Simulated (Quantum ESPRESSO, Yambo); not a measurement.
# Excitons of AgCl (Fm-3m) on ever denser meshes, part 4 of 4

How far does the k mesh set the exciton binding of AgCl (Fm-3m)?

Quantum ESPRESSO 7.5 and Yambo 5.3.0; PBE and many-body steps on it, plane waves. Known limits of the many-body steps: not at the basis limit; d shell near the gap, gap tends to lie low; no spin-orbit coupling in some runs; coarse k mesh; bindings not settled in the k mesh.

So far. Step 11 (Empty states on the mesh, 8×8×8 mesh, 46 bands): On this mesh the gap is 0.880 eV. Step 13 (k mesh (8×8×8)): The lowest state lies at 3.967 eV, 0.504 eV under the direct gap.

## Step 13: k mesh (8×8×8) (continued)

Level of this step: Bethe-Salpeter equation on PBE with a scissors shift with spin-orbit coupling, plane waves, norm-conserving pseudopotentials (Yambo).

The ε₂ has structure finer than the step of the table below, so its rows give means over 0.2 eV, whole bins alone (the curve runs from 0 to 7 eV). Peaks (eV: height): BSE 4.15: 6.13, 4.80: 4.91, 5.40: 7.89; no electron-hole interaction 4.70: 2.63, 6.35: 8.22.

Field along x; broadening 0.1 eV; transition window only. Limits: finite bands, cutoff and mesh; d shell near the gap, gap tends to lie low; exciton not shown settled in the k mesh. ε₂ against photon energy; means over each step:

| photon energy (eV) | BSE | no electron-hole interaction |
| --- | --- | --- |
| 0.2 | 0.0145 | 0.0109 |
| 0.4 | 0.0158 | 0.0118 |
| 0.6 | 0.0173 | 0.0127 |
| 0.8 | 0.0190 | 0.0138 |
| 1.0 | 0.0210 | 0.0150 |
| 1.2 | 0.0234 | 0.0164 |
| 1.4 | 0.0262 | 0.0181 |
| 1.6 | 0.0296 | 0.0199 |
| 1.8 | 0.0336 | 0.0221 |
| 2.0 | 0.0387 | 0.0247 |
| 2.2 | 0.0450 | 0.0279 |
| 2.4 | 0.0532 | 0.0317 |
| 2.6 | 0.0640 | 0.0364 |
| 2.8 | 0.0788 | 0.0423 |
| 3.0 | 0.100 | 0.0499 |
| 3.2 | 0.133 | 0.0602 |
| 3.4 | 0.189 | 0.0746 |
| 3.6 | 0.301 | 0.0961 |
| 3.8 | 0.601 | 0.132 |
| 4.0 | 2.09 | 0.201 |
| 4.2 | 5.16 | 0.390 |
| 4.4 | 2.97 | 1.35 |
| 4.6 | 2.25 | 2.48 |
| 4.8 | 4.23 | 1.81 |
| 5.0 | 3.74 | 1.79 |
| 5.2 | 4.40 | 2.66 |
| 5.4 | 7.23 | 3.15 |
| 5.6 | 4.94 | 3.38 |
| 5.8 | 4.22 | 5.23 |
| 6.0 | 3.93 | 5.13 |
| 6.2 | 2.09 | 5.85 |
| 6.4 | 1.02 | 7.55 |
| 6.6 | 0.833 | 4.08 |
| 6.8 | 0.619 | 2.34 |

## Step 14: Spectrum in a wider window

Input file bse8.in:

```
optics
bss
bse
em1s
dipoles
rim_cut
RandQpts= 1000000
RandGvec= 1 RL
Chimod= "HARTREE"
BSKmod= "SEX"
BSEmod= "resonant"
BSSmod= "h"
BSENGexx= 20 Ry
BSENGBlk= 4 Ry
% BSEQptR
 1 | 1 |
%
% BSEBands
 21 | 32 |
%
% BEnRange
 0 | 9 | eV
%
% BDmRange
 0.1 | 0.1 | eV
%
BEnSteps= 181
% BLongDir
 1 | 0 | 0 |
%
% BndsRnXs
 9 | 46 |
%
NGsBlkXs= 4 Ry
% LongDrXs
 1 | 1 | 1 |
%
% KfnQP_E
 1.45 | 1.0 | 1.0 |
%
BSHayTrs= -0.02
FFTGvecs= 33 Ry
```

Started as:

```bash
> OMP_NUM_THREADS=2 mpirun -n 2 yambo -F bse8.in -J bse8,bse7_W -C bse8 > bse8.log
```

The log of the run:

```text
 Yambo, version 5.3.0

 [02] CORE Variables Setup
 =========================

  [... cell, symmetries and grids as in the set-up ...]

  [02.05] Energies & Occupations
  ==============================

  [X] === General ===
  [X] Electronic Temperature                        :  0.000000  0.000000 [eV K]
  [X] Bosonic    Temperature                        :  0.000000  0.000000 [eV K]
  [X] Finite Temperature mode                       : no
  [X] El. density                                   :  0.59315E+24 [cm-3]
[...]
============================

   [08.01.07] Haydock Solver in the optics basis @q1 using the hermitian scheme
   ============================================================================

   Accuracy (requested)      : -0.020000 [o/o]

   [WARNING] [EPS_extend] Possible inaccuracy in the EPS prolungation

   [WARNING] [EPS_extend] Possible inaccuracy in the EPS prolungation

   [WARNING] [EPS_extend] Possible inaccuracy in the EPS prolungation

[...]
[WARNING] [EPS_extend] Possible inaccuracy in the EPS prolungation

   [WARNING] [EPS_extend] Possible inaccuracy in the EPS prolungation
   Iterations                :   88

 [11] Game Over & Game summary
```

This step gave:

```
transitions in the window           : 18432
direct gap of the transition levels : 4.471 eV
```

The ε₂ has structure finer than the step of the table below, so its rows give means over 0.25 eV, whole bins alone (the curve runs from 0 to 9 eV). Peaks (eV: height): BSE 4.150: 7.45, 4.800: 5.84, 5.400: 8.87, 7.100: 3.13, 8.400: 2.16; no electron-hole interaction 4.700: 2.67, 6.350: 8.57, 7.500: 3.59.

Field along x; broadening 0.1 eV; transition window only. Limits: finite bands, cutoff and mesh; d shell near the gap, gap tends to lie low; exciton not shown settled in the k mesh. The ε₂ by photon energy; means over each step:

| photon energy (eV) | BSE | no electron-hole interaction |
| --- | --- | --- |
| 0.25 | 0.0210 | 0.0150 |
| 0.50 | 0.0233 | 0.0164 |
| 0.75 | 0.0260 | 0.0179 |
| 1.00 | 0.0292 | 0.0197 |
| 1.25 | 0.0332 | 0.0219 |
| 1.50 | 0.0381 | 0.0244 |
| 1.75 | 0.0442 | 0.0275 |
| 2.00 | 0.0520 | 0.0312 |
| 2.25 | 0.0624 | 0.0357 |
| 2.50 | 0.0768 | 0.0416 |
| 2.75 | 0.0974 | 0.0491 |
| 3.00 | 0.129 | 0.0594 |
| 3.25 | 0.184 | 0.0740 |
| 3.50 | 0.298 | 0.0963 |
| 3.75 | 0.630 | 0.135 |
| 4.00 | 2.87 | 0.220 |
| 4.25 | 5.32 | 0.548 |
| 4.50 | 2.99 | 2.10 |
| 4.75 | 4.82 | 2.11 |
| 5.00 | 4.70 | 1.92 |
| 5.25 | 6.46 | 3.11 |
| 5.50 | 7.25 | 3.23 |
| 5.75 | 5.45 | 5.00 |
| 6.00 | 4.52 | 5.42 |
| 6.25 | 2.36 | 6.98 |
| 6.50 | 1.82 | 6.33 |
| 6.75 | 1.68 | 3.19 |
| 7.00 | 2.67 | 2.02 |
| 7.25 | 2.38 | 2.53 |
| 7.50 | 1.51 | 3.26 |
| 7.75 | 0.979 | 2.59 |
| 8.00 | 0.864 | 2.12 |
| 8.25 | 1.46 | 1.05 |
| 8.50 | 1.92 | 1.47 |
| 8.75 | 1.54 | 1.58 |

## Step 15: The runs together

| run | mesh | transitions | broadening (eV) | direct gap (eV) | lowest state (eV) | binding (eV) | mesh cell's term (eV) | tallest peak (eV) | height |
| --- | --- | --- | --- | --- | --- | --- | --- | --- | --- |
| excitons | 4×4×4 | 512 | 0.1 | 4.471 | 3.855 | 0.615 | 0.583 | 4.50 | 16.0 |
| k mesh (6×6×6) | 6×6×6 | 1728 | 0.1 | 4.471 | 3.959 | 0.512 | 0.411 | 4.25 | 8.62 |
| k mesh (8×8×8) | 8×8×8 | 4096 | 0.1 | 4.471 | 3.967 | 0.504 | 0.311 | 5.40 | 7.89 |
| spectrum in a wider window | 8×8×8 | 18432 | 0.1 | 4.471 | - | - | - | 5.40 | 8.87 |

## Step 16: Summary of results

```yaml
excitons: lowest state 3.855 eV (not settled in the k mesh)
k_mesh_6x6x6: lowest state 3.959 eV (not settled in the k mesh)
k_mesh_8x8x8: lowest state 3.967 eV (not settled in the k mesh)
spectrum_in_a_wider_window: tallest peak 5.4 eV
```

On the 4×4×4 mesh the lowest exciton lies at 3.855 eV, 0.615 eV below the direct gap; one cell of the mesh carries a screened Coulomb term of 0.58 eV, so this binding is not shown settled. That state is dark or weak; the first strong one lies at 4.469 eV. Bindings below are those of the lowest state. Between the two densest meshes the binding falls by 0.08 of the fall in the mesh cell's term (the screened Coulomb energy of a charge repeated on the supercell that the mesh stands for), so it has nearly stopped following the mesh. k mesh (6×6×6), against «excitons (4×4×4)»: the lowest state moves by +0.104 eV. k mesh (8×8×8), against «k mesh (6×6×6)»: the lowest state moves by +0.008 eV. Spectrum in a wider window, against «k mesh (8×8×8)»: the tallest peak stays (keys changed: BSEBands, BSSmod, BEnRange, BSHayTrs, BEnSteps and the band window). Lines within a few meV of each other can be one level split by numerical noise, or distinct levels. Screening is static and electronic alone, and only transitions inside the band window count. The 4×4×4 mesh is coarse for this cell, which bears on the long-range parts of exchange and screening. A d shell, filled or nearly so, lies near the gap. One-shot GW converges very slowly in bands there, not always from below, and on a semilocal start the gap tends to come out low; starts rich in exact exchange can overshoot instead.

[Paths, hosts, dates, memory and timing lines, banners, echoed tables and standing remarks are left out of the program output.]

[Logs are printed without paths, hosts, clocks, repeated set-up lines and the standing remarks that a program may print on its own settings, such as how far it seeks lower states.]

[Runs of the session that timed out or met a known fault of the program may be left out.]

[Hosts, paths, dates, database ids (printed as entryN), source tags and the programs' standing remarks are cut or masked in the printed files.]
